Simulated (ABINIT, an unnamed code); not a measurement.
# Dysprosium (P6_3/mmc): electron-phonon coupling, part 3 of 6

Aim: phonons of metallic Dysprosium (P6_3/mmc) and how strongly they couple to the electrons.

ABINIT 10.8.3; DFT PBE, scalar-relativistic, plane waves, PseudoDojo norm-conserving, 4f in core pseudopotentials.

So far. Step 4 (Self-consistent run for the response): The cell stands at -1.7 GPa: the relaxation ran with a smoothed and higher cutoff and on another k mesh. Step 5 (Zone-centre response): The acoustic modes at Γ come out as far as 1.1 cm⁻¹ from zero, where they should vanish, a small numerical error. The relaxed cell has a = 3.602, c = 5.638 Å (conventional setting).

### 7. Interpolated phonon bands

anaddb transforms the dynamical matrices to force constants and back along the path; points of the mesh come back as solved, but for the sum rule and, in polar crystals, the LO-TO term at Γ; the rest is interpolation.

anaddb.abi

```
ddb_filepath "all_DDB"
output_file "anaddb.abo"
outdata_prefix "anaddb"
ifcflag 1
ngqpt 4 4 2
nqshft 1
q1shft 0.0 0.0 0.0
asr 1
chneut 0
dipdip 0
dipquad 0
quadquad 0
enunit 0
eivec 0
nph1l 93
qph1l 
    0.0 0.0 0.0 1.0
    0.05 0.0 0.0 1.0
    0.1 0.0 0.0 1.0
    0.15 0.0 0.0 1.0
    0.2 0.0 0.0 1.0
    0.25 0.0 0.0 1.0
    0.3 0.0 0.0 1.0
    0.35 0.0 0.0 1.0
    0.4 0.0 0.0 1.0
    0.45 0.0 0.0 1.0
    0.5 0.0 0.0 1.0
    0.48333333 0.03333333 0.0 1.0
    0.46666667 0.06666667 0.0 1.0
    0.45 0.1 0.0 1.0
    0.43333333 0.13333333 0.0 1.0
    0.41666667 0.16666667 0.0 1.0
    0.4 0.2 0.0 1.0
    0.38333333 0.23333333 0.0 1.0
    0.36666667 0.26666667 0.0 1.0
    0.35 0.3 0.0 1.0
    0.33333333 0.33333333 0.0 1.0
    0.3 0.3 0.0 1.0
    0.26666667 0.26666667 0.0 1.0
    0.23333333 0.23333333 0.0 1.0
    0.2 0.2 0.0 1.0
    0.16666667 0.16666667 0.0 1.0
    0.13333333 0.13333333 0.0 1.0
    0.1 0.1 0.0 1.0
    0.06666667 0.06666667 0.0 1.0
    0.03333333 0.03333333 0.0 1.0
    0.0 0.0 0.0 1.0
    0.0 0.0 0.05 1.0
    0.0 0.0 0.1 1.0
    0.0 0.0 0.15 1.0
    0.0 0.0 0.2 1.0
    0.0 0.0 0.25 1.0
    0.0 0.0 0.3 1.0
    0.0 0.0 0.35 1.0
    0.0 0.0 0.4 1.0
    0.0 0.0 0.45 1.0
    0.0 0.0 0.5 1.0
    0.05 0.0 0.5 1.0
    0.1 0.0 0.5 1.0
    0.15 0.0 0.5 1.0
    0.2 0.0 0.5 1.0
    0.25 0.0 0.5 1.0
    0.3 0.0 0.5 1.0
    0.35 0.0 0.5 1.0
    0.4 0.0 0.5 1.0
    0.45 0.0 0.5 1.0
    0.5 0.0 0.5 1.0
    0.48333333 0.03333333 0.5 1.0
    0.46666667 0.06666667 0.5 1.0
    0.45 0.1 0.5 1.0
    0.43333333 0.13333333 0.5 1.0
    0.41666667 0.16666667 0.5 1.0
    0.4 0.2 0.5 1.0
    0.38333333 0.23333333 0.5 1.0
    0.36666667 0.26666667 0.5 1.0
    0.35 0.3 0.5 1.0
    0.33333333 0.33333333 0.5 1.0
    0.3 0.3 0.5 1.0
    0.26666667 0.26666667 0.5 1.0
    0.23333333 0.23333333 0.5 1.0
    0.2 0.2 0.5 1.0
    0.16666667 0.16666667 0.5 1.0
    0.13333333 0.13333333 0.5 1.0
    0.1 0.1 0.5 1.0
    0.06666667 0.06666667 0.5 1.0
    0.03333333 0.03333333 0.5 1.0
    0.0 0.0 0.5 1.0
    0.5 0.0 0.5 1.0
    0.5 0.0 0.45 1.0
    0.5 0.0 0.4 1.0
    0.5 0.0 0.35 1.0
    0.5 0.0 0.3 1.0
    0.5 0.0 0.25 1.0
    0.5 0.0 0.2 1.0
    0.5 0.0 0.15 1.0
    0.5 0.0 0.1 1.0
    0.5 0.0 0.05 1.0
    0.5 0.0 0.0 1.0
    0.33333333 0.33333333 0.5 1.0
    0.33333333 0.33333333 0.45 1.0
    0.33333333 0.33333333 0.4 1.0
    0.33333333 0.33333333 0.35 1.0
    0.33333333 0.33333333 0.3 1.0
    0.33333333 0.33333333 0.25 1.0
    0.33333333 0.33333333 0.2 1.0
    0.33333333 0.33333333 0.15 1.0
    0.33333333 0.33333333 0.1 1.0
    0.33333333 0.33333333 0.05 1.0
    0.33333333 0.33333333 0.0 1.0
```

mrgddb.in

```
all_DDB
merged
8
dfpt_gammao_DDB
dfpt_qo_DS1_DDB
dfpt_qo_DS2_DDB
dfpt_qo_DS3_DDB
dfpt_qo_DS4_DDB
dfpt_qo_DS5_DDB
dfpt_qo_DS6_DDB
dfpt_qo_DS7_DDB
```

Command:

```
> mrgddb < mrgddb.in > mrgddb.log
> OMP_NUM_THREADS=1 anaddb anaddb.abi > anaddb.log
```

Numbers of over 12 decimals in the logs are rounded to 6 here.

anaddb.abo, the main output file:

```text
[banners, grids, parts of the stress and lines that vanish by symmetry left out]
-outvars_anaddb: echo values of input variables ----------------------

 Flags :
[...]
Phonon wavevector (reduced coordinates) :  0.00000  0.00000  0.00000
 Phonon energies in Hartree :
[...]
Phonon frequencies in cm-1    :
-  0.000000E+00  0.000000E+00  0.000000E+00  6.324119E+01  6.324119E+01
-  1.072557E+02
[...]
Phonon wavevector (reduced coordinates) :  0.05000  0.00000  0.00000
 Phonon energies in Hartree :
[...]
Phonon frequencies in cm-1    :
-  7.855130E+00  8.963135E+00  1.579602E+01  6.396743E+01  6.485993E+01
-  1.074260E+02
[...]
Phonon wavevector (reduced coordinates) :  0.10000  0.00000  0.00000
 Phonon energies in Hartree :
[...]
Phonon frequencies in cm-1    :
-  1.621847E+01  1.783042E+01  3.094381E+01  6.599015E+01  6.922294E+01
-  1.078230E+02
[...]
Phonon wavevector (reduced coordinates) :  0.15000  0.00000  0.00000
 Phonon energies in Hartree :
[...]
Phonon frequencies in cm-1    :
-  2.500608E+01  2.646573E+01  4.494818E+01  6.903543E+01  7.513623E+01
-  1.081601E+02
[...]
Phonon wavevector (reduced coordinates) :  0.20000  0.00000  0.00000
 Phonon energies in Hartree :
[...]
Phonon frequencies in cm-1    :
-  3.359512E+01  3.468538E+01  5.753859E+01  7.297026E+01  8.124629E+01
-  1.081049E+02
[...]
Phonon wavevector (reduced coordinates) :  0.25000  0.00000  0.00000
 Phonon energies in Hartree :
[...]
Phonon frequencies in cm-1    :
-  4.117501E+01  4.228251E+01  6.858278E+01  7.777697E+01  8.647167E+01
-  1.074139E+02
  Phonon wavevector (reduced coordinates) :  0.30000  0.00000  0.00000
 Phonon energies in Hartree :
[...]
Phonon frequencies in cm-1    :
-  4.707128E+01  4.905491E+01  7.784827E+01  8.330758E+01  9.032333E+01
-  1.060248E+02
  Phonon wavevector (reduced coordinates) :  0.35000  0.00000  0.00000
 Phonon energies in Hartree :
[...]
Phonon frequencies in cm-1    :
-  5.102020E+01  5.480729E+01  8.461724E+01  8.904336E+01  9.326376E+01
-  1.040999E+02
  Phonon wavevector (reduced coordinates) :  0.40000  0.00000  0.00000
 Phonon energies in Hartree :
[...]
Phonon frequencies in cm-1    :
-  5.324624E+01  5.931410E+01  8.783125E+01  9.411688E+01  9.649299E+01
-  1.020282E+02
  Phonon wavevector (reduced coordinates) :  0.45000  0.00000  0.00000
 Phonon energies in Hartree :
[...]
Phonon frequencies in cm-1    :
-  5.425666E+01  6.226662E+01  8.854122E+01  9.760838E+01  9.935986E+01
-  1.003798E+02
  Phonon wavevector (reduced coordinates) :  0.50000  0.00000  0.00000
 Phonon energies in Hartree :
[...]
Phonon frequencies in cm-1    :
-  5.452919E+01  6.330940E+01  8.858151E+01  9.885194E+01  9.974121E+01
-  1.004517E+02
  Phonon wavevector (reduced coordinates) :  0.48333  0.03333  0.00000
 Phonon energies in Hartree :
[...]
Phonon frequencies in cm-1    :
-  5.502534E+01  6.348489E+01  8.843325E+01  9.884194E+01  9.945807E+01
-  1.002830E+02
  Phonon wavevector (reduced coordinates) :  0.46667  0.06667  0.00000
 Phonon energies in Hartree :
[...]
Phonon frequencies in cm-1    :
-  5.646608E+01  6.400941E+01  8.796845E+01  9.862092E+01  9.884446E+01
-  9.978355E+01
  Phonon wavevector (reduced coordinates) :  0.45000  0.10000  0.00000
 Phonon energies in Hartree :
[...]
Phonon frequencies in cm-1    :
-  5.872009E+01  6.487729E+01  8.715562E+01  9.726570E+01  9.892829E+01
-  9.897320E+01
[...]
Phonon wavevector (reduced coordinates) :  0.10000  0.00000  0.50000
 Phonon energies in Hartree :
[...]
Phonon frequencies in cm-1    :
-  4.972876E+01  4.972876E+01  5.176835E+01  5.176835E+01  8.381087E+01
-  8.381087E+01
  Phonon wavevector (reduced coordinates) :  0.15000  0.00000  0.50000
 Phonon energies in Hartree :
[...]
Phonon frequencies in cm-1    :
-  5.343257E+01  5.343257E+01  5.628248E+01  5.628248E+01  8.662678E+01
-  8.662678E+01
  Phonon wavevector (reduced coordinates) :  0.20000  0.00000  0.50000
 Phonon energies in Hartree :
[...]
Phonon frequencies in cm-1    :
-  5.776985E+01  5.776985E+01  6.011903E+01  6.011903E+01  9.012163E+01
-  9.012163E+01
  Phonon wavevector (reduced coordinates) :  0.25000  0.00000  0.50000
 Phonon energies in Hartree :
[...]
Phonon frequencies in cm-1    :
-  6.223439E+01  6.223439E+01  6.282715E+01  6.282715E+01  9.363038E+01
-  9.363038E+01
  Phonon wavevector (reduced coordinates) :  0.30000  0.00000  0.50000
 Phonon energies in Hartree :
[...]
Phonon frequencies in cm-1    :
-  6.450563E+01  6.450563E+01  6.640822E+01  6.640822E+01  9.653047E+01
-  9.653047E+01
  Phonon wavevector (reduced coordinates) :  0.35000  0.00000  0.50000
 Phonon energies in Hartree :
[...]
Phonon frequencies in cm-1    :
-  6.541768E+01  6.541768E+01  6.996735E+01  6.996735E+01  9.852735E+01
-  9.852735E+01
[...]
Phonon wavevector (reduced coordinates) :  0.33333  0.33333  0.05000
 Phonon energies in Hartree :
[...]
Phonon frequencies in cm-1    :
-  7.514101E+01  7.514101E+01  8.294837E+01  8.294837E+01  9.030543E+01
-  1.006944E+02
  Phonon wavevector (reduced coordinates) :  0.33333  0.33333  0.00000
 Phonon energies in Hartree :
[...]
Phonon frequencies in cm-1    :
-  7.890055E+01  7.890055E+01  7.935786E+01  7.935786E+01  9.021739E+01
-  1.007383E+02
-
```

This step gave:

```yaml
lowest_frequency_on_the_path: 0 cm⁻¹
```

Anaddb. Phonon branches along the path, in cm⁻¹:

```tsv
point	branch 1	branch 2	branch 3	branch 4	branch 5	branch 6
Γ	0	0	0	63	63	107
halfway	41	42	69	78	86	107
M	54	63	89	99	100	100
halfway	65	68	85	93	97	100
K	79	79	79	79	90	101
halfway	48	50	66	87	90	106
Γ	0	0	0	63	63	107
halfway	26	26	46	59	59	101
A	46	46	46	46	82	82
halfway	62	62	63	63	94	94
L	66	66	75	75	100	100
halfway	54	54	88	88	102	102
H	49	49	96	96	101	101
halfway	55	55	74	74	96	96
A	46	46	46	46	82	82
jump to L	66	66	75	75	100	100
halfway	60	61	81	92	100	101
M	54	63	89	99	100	100
jump to H	49	49	96	96	101	101
halfway	59	59	92	95	95	100
K	79	79	79	79	90	101
```

The phonon branches as a text plot (rows in cm⁻¹):

```
    106 |******          *******
    101 |      *** *****        *        **********      ***** **
     97 |      *****    *        *     **     ***  *       ****
     92 |    ***   ******             *      *      *     *   ***
     88 |     *****      *        *  *           *   *      *  *
     83 |   ***    ** *   *        **       *         **** *    *
     79 |    *      ***   **               *      *       *
     74 |  **       * ***         *      **        *     *      *
     70 | **       *   *   **           *
     65 |**     ***     **  ***        ****         *    *  *  *
     61 |      *  *     * *    ***    *    *         *   ***
     56 |   * * **               *   *      *     ***      ** *
     52 |     **         *          **       ** **   **      *
     47 |    *           * *    * **           *       **
     43 |  *                      *
     38 |                 *
     34 |   *               *    *
     29 | *                *
     25 |  *                    *
     20 |                   ** *
     16 |**
     11 |                    * *
      7 |*
      2 |                     *
         Γ      M    K        Γ   A       L    H       A|L M|H  K
```

All branches are real along the path.

### 8. Sums over the zone

Sums over the zone need many more wavevectors than were solved, so the interpolation is sampled on a dense mesh.

anaddb.abi

```
ddb_filepath "all_DDB"
output_file "anaddb.abo"
outdata_prefix "anaddb"
ifcflag 1
ngqpt 4 4 2
nqshft 1
q1shft 0.0 0.0 0.0
asr 1
chneut 0
dipdip 0
dipquad 0
quadquad 0
prtdos 2
ng2qpt 14 14 8
dosdeltae 4.5563e-06
ntemper 11
temperinc 100.0
tempermin 0.0
```

Command:

```
> OMP_NUM_THREADS=1 anaddb anaddb.abi > anaddb.log
```

anaddb.abo, the main output file:

```text
[banners, grids, parts of the stress and lines that vanish by symmetry left out]
-outvars_anaddb: echo values of input variables ----------------------

 Flags :
     ifcflag         1
 Miscellaneous information :
         asr         1
      chneut         0
 Interatomic Force Constants Inputs :
      dipdip         0
     dipquad         0
    quadquad         0
      ifcana         0
      ifcout         0
 Description of grid 1 :
        brav         1
       ngqpt         4         4         2
      nqshft         1
      q1shft
                     0.00000000E+00  0.00000000E+00  0.00000000E+00
 Phonon DOS information :
   dosdeltae  4.55630000E-06
    dossmear  4.55633525E-06
 Description of grid 2 (Fourier interp. or BZ sampling):
      ng2qpt        14        14         8
      ngrids         4
      q2shft         0.00000000E+00  0.00000000E+00  0.00000000E+00

================================================================================

 read the DDB information and perform some checks

  ==== Info on the Cryst% object ====
 Real(R)+Recip(G) space primitive vectors, cartesian coordinates (Bohr,Bohr^-1):
 R(1)=  6.8072027  0.0000000  0.0000000  G(1)=  0.1469032  0.0848146  0.0000000
 R(2)= -3.4036014  5.8952105  0.0000000  G(2)=  0.0000000  0.1696292  0.0000000
 R(3)=  0.0000000  0.0000000 10.6551464  G(3)=  0.0000000  0.0000000  0.0938514
 Unit cell volume ucvol=  4.2758988E+02 bohr^3
 Angles (23,13,12)=  9.00000000E+01  9.00000000E+01  1.20000000E+02 degrees
 Time-reversal symmetry is present
 Reduced atomic positions [iatom, xred, symbol]:
    1)    0.3333333  0.6666667  0.2500000  Dy
    2)    0.6666667  0.3333333  0.7500000  Dy

 DDB file with 8 blocks has been read.

================================================================================

 Calculation of the interatomic forces

       Homogeneous q point set in the B.Z.
 Grid q points  :       32
  1)   0.00000000E+00  0.00000000E+00  0.00000000E+00
  2)   2.50000000E-01  0.00000000E+00  0.00000000E+00
  3)   5.00000000E-01  0.00000000E+00  0.00000000E+00
  4)  -2.50000000E-01  0.00000000E+00  0.00000000E+00
  5)   0.00000000E+00  2.50000000E-01  0.00000000E+00
  6)   2.50000000E-01  2.50000000E-01  0.00000000E+00
  7)   5.00000000E-01  2.50000000E-01  0.00000000E+00
  8)  -2.50000000E-01  2.50000000E-01  0.00000000E+00
  9)   0.00000000E+00  5.00000000E-01  0.00000000E+00
 10)   2.50000000E-01  5.00000000E-01  0.00000000E+00
 11)   5.00000000E-01  5.00000000E-01  0.00000000E+00
 12)  -2.50000000E-01  5.00000000E-01  0.00000000E+00
 13)   0.00000000E+00 -2.50000000E-01  0.00000000E+00
 14)   2.50000000E-01 -2.50000000E-01  0.00000000E+00
[...]
26)   2.50000000E-01  5.00000000E-01  5.00000000E-01
 27)   5.00000000E-01  5.00000000E-01  5.00000000E-01
 28)  -2.50000000E-01  5.00000000E-01  5.00000000E-01
 29)   0.00000000E+00 -2.50000000E-01  5.00000000E-01
 30)   2.50000000E-01 -2.50000000E-01  5.00000000E-01
 31)   5.00000000E-01 -2.50000000E-01  5.00000000E-01
 32)  -2.50000000E-01 -2.50000000E-01  5.00000000E-01

 The interatomic forces have been obtained

================================================================================

 Calculation of phonon density of states

 Average speed of sound partial sums:     0.9121537976E-03 (at units)
-                                   =           1.9955 [km/s]

 Debye frequency from partial sums:     0.4719281899E-03 (Ha)
-                                 =     0.3105138323E+01 (THz)
-Debye temperature from partial sums:     0.1490231359E+03 (K)

 Average speed of sound:     0.8857123037E-03 (at units)
-                      =           1.9377 [km/s]

 Debye frequency from DOS:     0.4582479461E-03 (Ha)
-                        =     0.3015126642E+01 (THz)
-Debye temperature from DOS:     0.1447032565E+03 (K)

-
```

This step gave:

* share of modes beyond 3i cm⁻¹ on the dense interpolated mesh: 0
* zero-point energy per atom: 14.22 meV
* heat capacity at 300 K: 24.65 J/(mol atoms K)
* vibrational entropy at 300 K: 51.19 J/(mol atoms K)

The phonon density of states has structure finer than the step of the table below, so its rows give means over 5 cm⁻¹, whole bins alone (the curve runs from -30 to 137 cm⁻¹). Peaks (cm⁻¹: height): 56.0: 0.118, 101.0: 0.255.

Tetrahedra. Phonon density of states against wavenumber; means over each step:

```tsv
wavenumber (cm⁻¹)	phonon density of states (1/cm⁻¹/cell)
0	7.5e-6
5	1.6e-4
10	6.4e-4
15	0.00203
20	0.00375
25	0.00622
30	0.00946
35	0.0138
40	0.0201
45	0.0313
50	0.0744
55	0.108
60	0.0885
65	0.0834
70	0.0633
75	0.0716
80	0.0952
85	0.0836
90	0.0890
95	0.103
100	0.187
105	0.0656
110	0.00532
115	0
```

Harmonic thermodynamic functions per atom, summed over the density of states scaled to three modes an atom; melting is ignored. Thermodynamic functions:

```tsv
T (K)	F_vib (meV/atom)	S (J/mol-atom/K)	C_V (J/mol-atom/K)
0	14.22	0	0
50	12.3	11.01	16.83
100	2.73	24.93	22.45
200	-32.44	41.26	24.28
300	-80.68	51.19	24.65
400	-137.6	58.3	24.78
500	-201	63.84	24.84
600	-269.6	68.37	24.87
700	-342.5	72.2	24.89
800	-419.1	75.53	24.9
900	-498.9	78.46	24.91
1000	-581.6	81.08	24.92
```

At 300 K the heat capacity has reached 99 % of the Dulong-Petit value.

### 9. Levels on a dense mesh

The coupling is a sum over pairs of states at the Fermi level and needs a much denser mesh than the density does.

nscf.abi

```
# bands on a dense mesh
iscf -2
getden_filepath "gso_DEN"
tolwfr 1.0d-16
nbdbuf 2
prtwf 1

# basis, mesh and filling
ecut 19.0
ngkpt 24 24 12
nshiftk 1
shiftk 0.0 0.0 0.0
istwfk *1
occopt 7
tsmear 0.01
nband 18
nstep 100
diemac 1000000.0
prtebands 0
prtgsr 0

# cell and atoms
acell 6.807202737 6.807202737 10.65514636
rprim 
    1.0 0.0 0.0
    -0.5 0.8660254038 0.0
    0.0 0.0 1.0
ntypat 1
znucl 66
natom 2
typat 1 1
xred 
    1/3 2/3 0.25
    2/3 1/3 0.75
pp_dirpath "./pseudo"
pseudos "Dy.upf"
```

Command:

```
> OMP_NUM_THREADS=1 mpirun -n 16 abinit nscf.abi > nscf.log
```

nscf.abo, the main output file:

```text
[banners, grids, parts of the stress and lines that vanish by symmetry left out]
- input  file    -> nscf.abi
- output file    -> nscf.abo
- root for input  files -> nscfi
[...]
Symmetries : space group P6_3/m m c (#194); Bravais hP (primitive hexag.)
[...]
mpw =        1725          nfft =       40500          nkpt =         427
[...]
== DATASET  1 ==================================================================
[...]
cutoff_energies: {ecut:  19.0, pawecutdg:  -1.0, }
[...]
-outvars: echo values of variables after computation
            acell      6.8072027370E+00  6.8072027370E+00  1.0655146360E+01 Bohr
================================================================================
```

(Part 3 of 6 ends here.)

[Host names and launcher messages were left out of these logs when they were recorded.]

[Logs are printed without paths, hosts, clocks, repeated set-up lines and the standing remarks that a program may print on its own settings, such as how far it seeks lower states.]

[Hosts, paths, dates, database ids (printed as entryN), source tags and the programs' standing remarks are cut or masked in the printed files.]
